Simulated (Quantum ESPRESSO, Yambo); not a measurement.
Planning a run of Yambo 5.3.0 on MgSe (Fm-3m). The input:

```
HF_and_locXC
gw0
dyson
cohsex
em1s
rim_cut
RandQpts= 1000000
RandGvec= 1 RL
EXXRLvcs= 78 Ry
VXCRLvcs= 312 Ry
Chimod= "HARTREE"
% BndsRnXs
 1 | 238 |
%
NGsBlkXs= 10.5 Ry
% LongDrXs
 1 | 1 | 1 |
%
% GbndRnge
 1 | 238 |
%
DysSolver= "n"
ExtendOut
% QPkrange
 1 | 1 | 23 | 30 |
 7 | 7 | 23 | 30 |
%
```

The database entry behind the starting cell differs from later determinations by our own check (0.1 to 0.3 % short, probably kX units), so it need not match the best structure at ambient conditions.

```sh
OMP_NUM_THREADS=1 mpirun -n 4 yambo -F gw8.in -J gw8 -C gw8 > gw8.log
```

The stored states that it reads are on a 4×4×4 mesh. Symmetry: Fm-3m, No. 225, cubic system. The conventional cell has a = 5.451 Å, b = 5.451 Å, c = 5.451 Å, α = 90.00°, β = 90.00°, γ = 90.00°. Nearest to Mg lie 6 Se at 2.73 Å. Nearest to Se lie 6 Mg at 2.73 Å. Farther neighbours and most contacts between anions are not listed.

Estimate wall time and host memory on 4 MPI ranks of Arm Neoverse V2, shared host.

It took 2.8 min; on shared hardware allow 83 s to 5.5 min. Peak host memory was 2.5 GiB.

The screening grows as filled bands × empty bands × pairs of k points, times the square of the screening basis for the matrix.

[Paths, hosts, dates, memory and timing lines, banners, echoed tables and standing remarks are left out of the program output.]

[Logs are printed without paths, hosts, clocks, repeated set-up lines and the standing remarks that a program may print on its own settings, such as how far it seeks lower states.]

[Runs of the session that timed out or met a known fault of the program may be left out.]

[Hosts, paths, dates, database ids (printed as entryN), source tags and the programs' standing remarks are cut or masked in the printed files.]

[This study's Quantum ESPRESSO runs used version 7.5.]
